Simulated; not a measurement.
## SnSe2 (P-3m1): the G0W0 gap against the k mesh

How dense a mesh does GW need for SnSe2 (P-3m1), and how does the time grow?

Calculated with an electronic-structure code; G0W0 on PBE, plane waves, PAW; PAW set soft_1.

**1. Starting point**

Symmetry: P-3m1, No. 164, trigonal system. Conventional cell: a = 3.811 Å, b = 3.811 Å, c = 6.136 Å, α = 90.00°, β = 90.00°, γ = 120.00°. Nearest to Sn lie 6 Se at 2.72 Å. Se has 3 Sn at 2.72 Å nearest. Farther neighbours and most contacts between anions are not listed.

Coordinates:

```cif
data_structure
_symmetry_space_group_name_H-M 'P 1'
_symmetry_Int_Tables_number 1
_cell_length_a 3.8110
_cell_length_b 3.8110
_cell_length_c 6.1360
_cell_angle_alpha 90.000
_cell_angle_beta 90.000
_cell_angle_gamma 120.000
_cell_volume 77.18
loop_
_atom_site_label
_atom_site_type_symbol
_atom_site_fract_x
_atom_site_fract_y
_atom_site_fract_z
_atom_site_occupancy
Sn1 Sn 0.00000 0.00000 0.00000 1
Se2 Se 0.33333 0.66667 0.26144 1
Se3 Se 0.66667 0.33333 0.73856 1
```

Geometry: measured cell, ions relaxed with PBE. The runs that relaxed it are not among those shown.

**2. The 6×6×2 mesh**

G0W0 replaces the xc potential by the self-energy, built once from these orbitals. Only a window of levels is corrected, while the sums run over the empty bands that the input names. This step takes PAW set soft_1 files.

Input file input.yaml:

```yaml
crystal:
  lattice:
    - [3.811, 0.0, 0.0]
    - [-1.9055, 3.3004228138, 0.0]
    - [0.0, 0.0, 6.136]
  atoms:
    - { symbol: Sn, position: [0.0, 0.0, 0.0] }
    - { symbol: Se, position: [0.3333333333, 0.6666666667, 0.2614399677] }
    - { symbol: Se, position: [0.6666666667, 0.3333333333, 0.7385600323] }
kpoints:
  mp_grid: { grid: [6, 6, 2] }
hamiltonian:
  xc: pbe
  pseudopotentials: { kind: paw, paw: { folder: soft_1 } }
scf:
  occupations: { method: fixed }
gw:
  n_empty_bands: 175
  ecut_chi: 100
  qp_bands: [v2, c2]
  qp_kpoints: band_edges
  screening: { model: contour_deformation }
```

Run with:

```bash
$ dft run input.yaml --threads 2 --pin off --max-ram 92160MiB --backend cuda --events-out ev --progress --plain --runs-dir out --devices 1 --max-vram 13GiB
```

Numbers of over 12 decimals in the logs are rounded to 6 here.

Output:

```text
GPUs: using 1 of 1 available (devices: 1).
Engine: dft, x86_64-unknown-linux-gnu
Pseudopotentials: kind: paw
Pseudopotential: Sn, paw, valence charge 14, recommended cutoff 420 eV (normal), soft_1/Sn.paw
Pseudopotential: Se, paw, valence charge 16, recommended cutoff 420 eV (normal), soft_1/Se.paw
Functional definition: PBE
  parameter kappa = 0.804
  parameter beta = 0.066725
  exchange = pbe_x(kappa = kappa, mu = beta*pi^2/3)
  correlation = pbe_c(beta = beta)
device memory: the entry about to start is reckoned to put 0.7 GiB on a device that reports 54.6 GiB free (of which the cap on the GPU budget leaves the run 13.0 GiB)
GPU FFT provider: cuFFT
GPU libraries: cuBLAS 13.8.2, cuFFT 12.4.0, cuSOLVER 12.3.4
Crystal: 3 atoms, lattice volume = 77.178 Å³
Basis set: ecut = 420 eV, 1485 PW (Γ)
Bands: 28, of which v1, the nominal top of the filled ones, is band 23 counted from 1 (22 counted from 0)
Symmetry: 12 space group operations
Space group: P-3m1 (ITA 164), of the structure as read, at distance tolerance 4.3e-5 Å
k-points: 14 of 72
Non-local potential: Sn, projectors of the file, l = 0: 2, l = 1: 2, l = 2: 2, l = 3: 1
Non-local potential: Se, projectors of the file, l = 0: 2, l = 1: 2, l = 2: 3, l = 3: 1
PAW form: soft (Blöchl's): semilocal exchange-correlation on the pseudo side does not see the compensation charge
PAW one-centre angular grid: Sn, 590 points (default); XC on 64 Gauss nodes
PAW one-centre angular grid: Se, 590 points (default); XC on 64 Gauss nodes
Initial density: superposition of atomic densities (chi_scale 0.1, normalization cell, long waves kept (reshape's long-wave potential 0.10 eV rms))
Initial wavefunctions: pseudopotential atomic-orbital guess
GPU buffer pool allocated for 32805 grid points (all kernels)
GPU transforms: local potential and band sums: pruned to the plane-wave sphere, on 25×25×45
Functional: x = pbe(κ = 0.804, μ = 0.219515), c = pbe(β = 0.066725)
SCF iter   1: F=—  HF=-16963.829769 eV  |F-HF|=—  |Δ(HF+E_count)|=         —  Δρ=3.24e-2  dr2=1.67e0  ethr=3.10e-3  ⟨swp⟩=5.0  Hψ=1439  notcnv=0  defer=38
preconditioner: auto → Resta (q_TF=auto, 2.503 Å⁻¹)  ε∞=4.0  [insulator: Δε(μ)=0.622 eV  Ē_g=9.786 eV  n_scr=22 (ndim 8)  ℏωp=16.9 eV  f_vac=0.027  ε∞_Penn≈4.0]
SCF iter   2: F=—  HF=-16963.475685 eV  |F-HF|=—  |Δ(HF+E_count)|=   3.54e-1  Δρ=1.63e-2  dr2=2.37e-1  ethr=3.10e-3  ⟨swp⟩=2.0  Hψ=566  notcnv=0  defer=16
SCF iter   3: F=—  HF=-16963.425991 eV  |F-HF|=—  |Δ(HF+E_count)|=   4.97e-2  Δρ=5.33e-3  dr2=1.79e-2  ethr=5.14e-4  ⟨swp⟩=2.0  Hψ=474  notcnv=0  defer=38
SCF iter   4: F=—  HF=-16963.426173 eV  |F-HF|=—  |Δ(HF+E_count)|=   1.82e-4  Δρ=1.08e-3  dr2=1.36e-3  ethr=3.90e-5  ⟨swp⟩=2.0  Hψ=722  notcnv=0  defer=40
SCF iter   5: F=—  HF=-16963.426364 eV  |F-HF|=—  |Δ(HF+E_count)|=   1.90e-4  Δρ=5.10e-4  dr2=2.05e-4  ethr=2.95e-6  ⟨swp⟩=2.0  Hψ=730  notcnv=0  defer=40
SCF iter   6: F=—  HF=-16963.426670 eV  |F-HF|=—  |Δ(HF+E_count)|=   3.06e-4  Δρ=1.34e-4  dr2=1.73e-5  ethr=4.47e-7  ⟨swp⟩=3.0  Hψ=730  notcnv=0  defer=40
SCF iter   7: F=—  HF=-16963.426703 eV  |F-HF|=—  |Δ(HF+E_count)|=   3.33e-5  Δρ=4.07e-5  dr2=1.25e-6  ethr=3.77e-8  ⟨swp⟩=3.0  Hψ=756  notcnv=0  defer=17
SCF iter   8: F=-16963.426708 eV  HF=-16963.426708 eV  |F-HF|=1.97e-7  |Δ(HF+E_count)|=   4.22e-6  Δρ=7.86e-6  dr2=9.42e-8  ethr=2.17e-10  ⟨swp⟩=8.1  Hψ=1816  notcnv=0
SCF 1 converged in 8 iterations: F = -16963.426708 eV  dr2 = 9.42e-8
[...]
device memory: the entry about to start is reckoned to put 0.8 GiB on a device that reports 54.6 GiB free (of which the cap on the GPU budget leaves the run 13.0 GiB)
NSCF: frozen V_eff on 14 k-points, pencils in batches of 32, up to order 112
[...]
device memory: the entry about to start is reckoned to put 2.6 GiB on a device that reports 54.6 GiB free (of which the cap on the GPU budget leaves the run 13.0 GiB)
NSCF: frozen V_eff on 14 k-points
G₀W₀ screening: q 1/14
[... further progress lines ...]
SCF converged after 8 iterations
Free energy (F): -16963.426708 eV
Harris-Foulkes:  -16963.426708 eV  (|F-HF|=1.97e-7)
Internal energy: -16963.426708 eV  (E = F + TS)
E sigma→0 (E₀):  -16963.426708 eV
Fermi energy:    7.886472 eV
--- Per-component energies (eV) ---
  E_band       = -866.954571
  E_kinetic    = 390.048804
  E_local      = -6546.937552  (includes V_loc(G=0)·N_el)
  E_nonlocal   = -563.574110
  E_hartree    = 3408.526551
  E_xc         = -295.614412
  E_vxc        = -260.572693  (∫ρ·V_xc dr)
  E_paw        = -8631.687221  (= ΣΔE_a)
  E_vpaw       = -702.968257  (= ΣTr[D̂ρ^β])
  E_aug_tail   = -0.000477  (compensation charges beyond the density's cutoff)
  E_ewald      = -4724.188291
  E_smearing   = -0.000000  (= −TS)
  E_closure    = 0.000000  (closes the sum)
  Σ components = -16963.426708   (vs F -16963.426708, Δ=0.00e0)
--- Band table (eV; the first three rows and the last of 14) ---
  k-point 0: bands = [... 19 lower, 7.4037, 7.6099, 7.6099, 7.7861, 8.8792, 11.0734, 12.6075, 12.6075, ... 1 higher]
  k-point 1: bands = [... 19 lower, 7.2661, 7.2661, 7.8237, 7.8237, 10.4989, 10.9433, 12.2894, 12.2894, ... 1 higher]
  k-point 2: bands = [... 19 lower, 6.3815, 6.5909, 7.8488, 7.8865, 10.1140, 11.6588, 12.6658, 12.9671, ... 1 higher]
  k-point 13: bands = [... 19 lower, 3.7753, 4.2249, 7.5312, 7.5312, 10.1897, 12.2193, 12.2193, 13.7621, ... 1 higher]
--- G₀W₀: contour deformation, 7 samples at zero and on the imaginary axis and 1 off it, 72 q-points, 175 empty bands' worth ---
  eigenvalues of the whole cell's RPA ε∞ on this k-mesh (on a slab, of 1 + 4πα/V) = 10.9161, 13.8116, 13.8116; static W/v taken at q = 0 is 0.082001
  bands read: the sum over 198 bands ends inside a degenerate multiplet in 1 slot, whose members it reads at an even weight; the widest, k=0: bands 198 to 199 (counted from 1) at 1/2 each
  gw.qp_kpoints: band_edges: 12 of 14 stored k-points solved, in 1 pass; an edge of the gap read off the rows below is read off those points alone
    valence top: of the k-points left out ik 9 came nearest to being solved in a further pass, in band 23 (counted from 1, as in the quasiparticle table): it holds the edge there only if its correction is more favourable than any solved in that band by at least 0.776 eV; those differ by 0.059 eV
    conduction bottom: of the k-points left out ik 10 came nearest to being solved in a further pass, in band 24 (counted from 1, as in the quasiparticle table): it holds the edge there only if its correction is more favourable than any solved in that band by at least 0.709 eV; those differ by 0.141 eV
    ik  band        ε_KS         Σx   Σc(E_QP)       V_xc       Z   E_QP_lin       E_QP  E_QP is
     0    22      7.6099   -17.4734     1.7118   -15.4210  0.7203     7.2646     7.2694  root
     0    23      7.7861   -17.8193     1.9021   -15.5486  0.7239     7.4124     7.4176  root
     0    24      8.8792   -11.8789    -3.1141   -15.2118  0.7664     9.0989     9.0980  root
     0    25     11.0734    -8.1573    -3.9733   -12.2757  0.7770    11.2190    11.2185  root
     1    22      7.8237   -17.5617     1.5865   -15.6369  0.7268     7.4815     7.4854  root
     1    23      7.8237   -17.5617     1.5865   -15.6369  0.7268     7.4815     7.4854  root
     1    24     10.4989   -12.2228    -3.6214   -16.0962  0.7308    10.7533    10.7510  root
     1    25     10.9433    -8.4641    -3.9806   -12.6173  0.7757    11.1167    11.1160  root
     2    22      7.8488   -17.6188     1.7911   -15.4577  0.7251     7.4740     7.4789  root
     2    23      7.8865   -17.6105     1.6225   -15.6404  0.7274     7.5350     7.5390  root
     2    24     10.1140   -12.3758    -3.4118   -16.0196  0.7317    10.3476    10.3460  root
     2    25     11.6588    -8.3509    -4.1417   -12.6618  0.7692    11.8284    11.8279  root
     3    22      6.7739   -16.9153     2.0517   -14.4888  0.6984     6.3915     6.3992  root
     3    23      7.6552   -17.3739     1.7064   -15.3134  0.7222     7.2965     7.3013  root
[...]
12    25     14.1571    -9.6046    -5.0011   -14.8644  0.7055    14.4114    14.4158  root
    13    22      7.5312   -17.4529     1.8741   -15.1998  0.7178     7.1452     7.1523  root
    13    23      7.5312   -17.4529     1.8741   -15.1998  0.7178     7.1452     7.1523  root
    13    24     10.1897   -11.8843    -3.7635   -15.8868  0.7098    10.4292    10.4287  root
    13    25     12.2193    -7.9169    -4.2195   -12.2837  0.7579    12.3674    12.3666  root
```

The job ended after 11 s (1 × NVIDIA H100 80GB HBM3 (shared by 6 runs) with 2 threads of AMD EPYC 7R13 (Zen 3), shared host; peak memory 1.2 GiB; 12 s of CPU time).

This step gave:

```yaml
bands_summed: 198
rpa_eps_infinity_on_this_mesh_eigenvalues: 10.92, 13.81, 13.81
plane_waves_in_the_screening_matrix: 161
q_points_in_the_mesh: 72
g0w0_gap_on_the_mesh: 1.163 eV
k_of_the_valence_top: 0, 0.1667, 0
k_of_the_conduction_bottom: 0, -0.5, -0.5
starting_gap_on_the_mesh: 0.7046 eV
z_at_the_valence_top: 0.7274
z_at_the_conduction_bottom: 0.7499
least_direct_g0w0_gap_on_the_computed_points: 1.680 eV
```

The gap on the mesh goes from 0.70 eV to 1.16 eV, a correction of +0.46 eV. Between the two edge states, bare exchange in place of the xc potential would open the gap by 4.93 eV, and correlation takes back 4.47 eV.

**3. The 6×6×4 mesh**

Only the mesh changes. It samples the long-range screening, which converges on its own terms.

input.yaml: that of step 2 with these lines changed.

```diff
@@ -10,3 +10,3 @@
 kpoints:
-  mp_grid: { grid: [6, 6, 2] }
+  mp_grid: { grid: [6, 6, 4] }
 hamiltonian:
```

Output:

```text
GPUs: using 1 of 1 available (devices: 1).
[...]
GPU FFT provider: cuFFT
GPU libraries: cuBLAS 13.8.2, cuFFT 12.4.0, cuSOLVER 12.3.4
Crystal: 3 atoms, lattice volume = 77.178 Å³
Basis set: ecut = 420 eV, 1485 PW (Γ)
Bands: 28, of which v1, the nominal top of the filled ones, is band 23 counted from 1 (22 counted from 0)
[... 1 set-up line as in the run before ...]
[...]
k-points: 24 of 144
[...]
GPU buffer pool allocated for 32805 grid points (all kernels)
[...]
SCF iter   1: F=—  HF=-16963.819844 eV  |F-HF|=—  |Δ(HF+E_count)|=         —  Δρ=3.23e-2  dr2=1.66e0  ethr=3.10e-3  ⟨swp⟩=5.0  Hψ=2578  notcnv=0  defer=67
[...]
SCF iter   8: F=-16963.419068 eV  HF=-16963.419068 eV  |F-HF|=1.94e-7  |Δ(HF+E_count)|=   4.23e-6  Δρ=7.68e-6  dr2=8.43e-8  ethr=2.17e-10  ⟨swp⟩=7.8  Hψ=3157  notcnv=0
SCF 1 converged in 8 iterations: F = -16963.419068 eV  dr2 = 8.43e-8
[...]
0    22      7.6111   -17.4925     1.7276   -15.4207  0.7220     7.2626     7.2670  root
     0    23      7.7880   -17.6626     1.7424   -15.5492  0.7310     7.4128     7.4170  root
     0    24      8.8794   -11.9369    -3.0539   -15.2112  0.7703     9.1005     9.0998  root
     0    25     11.0728    -8.1307    -3.9961   -12.2763  0.7749    11.2229    11.2224  root
     1    22      7.7348   -17.5248     1.6467   -15.5328  0.7266     7.3856     7.3896  root
     1    23      7.7348   -17.5248     1.6467   -15.5328  0.7266     7.3856     7.3896  root
     1    24      9.8595   -12.3035    -3.2124   -15.7335  0.7545    10.0782    10.0771  root
     1    25     11.0538    -8.4206    -4.0092   -12.5975  0.7731    11.2222    11.2216  root
[...]
23    22      7.5327   -17.3922     1.8078   -15.1997  0.7223     7.1420     7.1481  root
    23    23      7.5327   -17.3922     1.8078   -15.1997  0.7223     7.1420     7.1481  root
    23    24     10.1903   -11.9121    -3.7297   -15.8864  0.7154    10.4366    10.4348  root
    23    25     12.2199    -7.9741    -4.1580   -12.2840  0.7718    12.3720    12.3717  root
[key lines of the parts left out:]
SCF converged after 8 iterations
Free energy (F): -16963.419068 eV
Fermi energy:    7.889192 eV
```

Elapsed: 35 s, on 1 × NVIDIA H100 80GB HBM3 (shared by 6 runs) with 2 threads; peak memory 1.3 GiB.

This step gave:

| Item | Value |
| --- | --- |
| bands summed | 198 |
| RPA ε∞ on this mesh (eigenvalues) | 11.01, 14.43, 14.43 |
| plane waves in the screening matrix | 161 |
| q-points in the mesh | 144 |
| G0W0 gap on the mesh | 1.159 eV |
| k of the valence top | 0, 0.1667, -0.25 |
| k of the conduction bottom | 0, -0.5, -0.5 |
| starting gap on the mesh | 0.7024 eV |
| Z at the valence top | 0.7297 |
| Z at the conduction bottom | 0.7531 |
| least direct G0W0 gap on the computed points | 1.683 eV |

Against the run with 6×6×2 mesh, 175 empty bands, screening to 100 eV, PAW set soft_1 files, the gap moves by −0.005 eV. A band edge is found at another k point on this mesh.

**4. The 12×12×4 mesh**

input.yaml: that of step 3 with these lines changed.

```diff
@@ -10,3 +10,3 @@
 kpoints:
-  mp_grid: { grid: [6, 6, 4] }
+  mp_grid: { grid: [12, 12, 4] }
 hamiltonian:
```

Output:

```text
GPUs: using 1 of 1 available (devices: 1).
[...]
GPU FFT provider: cuFFT
GPU libraries: cuBLAS 13.8.2, cuFFT 12.4.0, cuSOLVER 12.3.4
Crystal: 3 atoms, lattice volume = 77.178 Å³
Basis set: ecut = 420 eV, 1485 PW (Γ)
Bands: 28, of which v1, the nominal top of the filled ones, is band 23 counted from 1 (22 counted from 0)
[... 1 set-up line as in the run before ...]
[...]
k-points: 69 of 576
[...]
1    25     11.0519    -8.5101    -3.9162   -12.5988  0.7778    11.2250    11.2245  root
[...]
68    22      7.5291   -17.3800     1.7870   -15.2005  0.7247     7.1312     7.1365  root
    68    23      7.5291   -17.3800     1.7870   -15.2005  0.7247     7.1312     7.1365  root
    68    24     10.1873   -11.9160    -3.7229   -15.8871  0.7157    10.4380    10.4354  root
    68    25     12.2184    -7.9806    -4.1431   -12.2847  0.7734    12.3797    12.3793  root
[key lines of the parts left out:]
SCF converged after 9 iterations
Free energy (F): -16963.431840 eV
Fermi energy:    7.963610 eV
```

Wall time 4.4 min (1 × NVIDIA H100 80GB HBM3 (shared by 6 runs) with 2 threads); peak memory 1.9 GiB; 7.8 min of CPU time.

This step gave:

```yaml
bands_summed: 198
rpa_eps_infinity_on_this_mesh_eigenvalues: 10.32, 12.21, 12.21
plane_waves_in_the_screening_matrix: 161
g0w0_gap_on_the_mesh: 1.114 eV
k_of_the_valence_top: 0.08333, 0.08333, 0
k_of_the_conduction_bottom: 0, -0.5, -0.5
starting_gap_on_the_mesh: 0.6182 eV
least_direct_g0w0_gap_on_the_computed_points: 1.655 eV
```

Against the run with 6×6×4 mesh, 175 empty bands, screening to 100 eV, PAW set soft_1 files, the gap moves by −0.04 eV, while the start moved by −0.08 eV. A band edge is found at another k point on this mesh.

**5. The 12×12×6 mesh**

input.yaml: that of step 4 with these lines changed.

```diff
@@ -10,3 +10,3 @@
 kpoints:
-  mp_grid: { grid: [12, 12, 4] }
+  mp_grid: { grid: [12, 12, 6] }
 hamiltonian:
```

Output:

```text
GPUs: using 1 of 1 available (devices: 1).
[...]
GPU FFT provider: cuFFT
GPU libraries: cuBLAS 13.8.2, cuFFT 12.4.0, cuSOLVER 12.3.4
Crystal: 3 atoms, lattice volume = 77.178 Å³
Basis set: ecut = 420 eV, 1485 PW (Γ)
Bands: 28, of which v1, the nominal top of the filled ones, is band 23 counted from 1 (22 counted from 0)
[... 1 set-up line as in the run before ...]
[...]
k-points: 100 of 864
[...]
1    25     11.0665    -8.3549    -3.9176   -12.4365  0.7790    11.2309    11.2305  root
[...]
99    22      7.5294   -17.3742     1.7804   -15.2005  0.7251     7.1308     7.1361  root
    99    23      7.5294   -17.3742     1.7804   -15.2005  0.7251     7.1308     7.1361  root
    99    24     10.1875   -11.9143    -3.7235   -15.8869  0.7159    10.4391    10.4366  root
    99    25     12.2186    -7.9883    -4.1337   -12.2845  0.7737    12.3815    12.3811  root
[key lines of the parts left out:]
SCF converged after 9 iterations
Free energy (F): -16963.431402 eV
Fermi energy:    7.964042 eV
```

Elapsed: 12 min, on 1 × NVIDIA H100 80GB HBM3 (shared by 6 runs) with 2 threads; peak memory 2.5 GiB; 21 min of CPU time.

Numbers from this step:

```
bands summed                                 : 198
RPA ε∞ on this mesh (eigenvalues)            : 10.77, 12.04, 12.04
plane waves in the screening matrix          : 161
G0W0 gap on the mesh                         : 0.9966 eV
k of the valence top                         : 0.08333, 0.08333, 0
k of the conduction bottom                   : 0, 0.4167, 0.3333
starting gap on the mesh                     : 0.4921 eV
least direct G0W0 gap on the computed points : 1.660 eV
```

Against the run with 12×12×4 mesh, 175 empty bands, screening to 100 eV, PAW set soft_1 files, the gap moves by −0.12 eV, while the start moved by −0.13 eV. A band edge is found at another k point on this mesh.

**6. The meshes together**

Times are wall times on 1 × NVIDIA H100 80GB HBM3 (shared by 6 runs) with 2 threads of AMD EPYC 7R13 (Zen 3), shared host, good to a factor of about two.

```csv
mesh,points,irreducible,start (eV),G0W0 (eV),shift (eV),RPA ε∞ (mean),time
6×6×2,72,14,0.705,1.163,+0.459,12.85,11 s
6×6×4,144,24,0.702,1.159,+0.456,13.29,35 s
12×12×4,576,69,0.618,1.114,+0.496,11.58,4.4 min
12×12×6,864,100,0.492,0.997,+0.504,11.62,12 min
```

**7. Outcome**

```yaml
6x6x2: 1.163 eV (shift +0.459)
6x6x4: 1.159 eV (shift +0.456)
12x12x4: 1.114 eV (shift +0.496)
12x12x6: 0.997 eV (shift +0.504)
settings: PBE start, 175 empty bands, 100 eV
```

**Reading.** The shift is +0.46 eV on 6×6×2 and +0.50 eV on 12×12×6. On 12×12×6 the edges lie at (0.083, 0.083, 0.000) and (0.000, 0.417, 0.333), on 12×12×4 at (0.083, 0.083, 0.000) and (0.000, 0.500, 0.500), so these two shifts belong to different pairs of states. The RPA ε∞ (mean) ranges from 11.58 to 13.29 and ends at 11.62; the coarsest mesh overstates it. The starting gap changes too, by 0.21 eV, since the meshes hold different points and converge the density differently. From 72 to 864 points the time grows 66-fold. Bands and cutoff are modest here, so the values stand off the basis limit. The many-body steps are scalar-relativistic: spin-orbit coupling is not in them.

[Paths, hosts, dates, memory and timing lines, banners, echoed tables and standing remarks are left out of the program output.]

[Logs are printed without paths, hosts, clocks, repeated set-up lines and the standing remarks that a program may print on its own settings, such as how far it seeks lower states.]

[Runs of the session that timed out or met a known fault of the program may be left out.]

[Cells called generated may have been cut or substituted from an entry of the Crystallography Open Database or the Materials Project.]

[Hosts, paths, dates, database ids (printed as entryN), source tags and the programs' standing remarks are cut or masked in the printed files.]
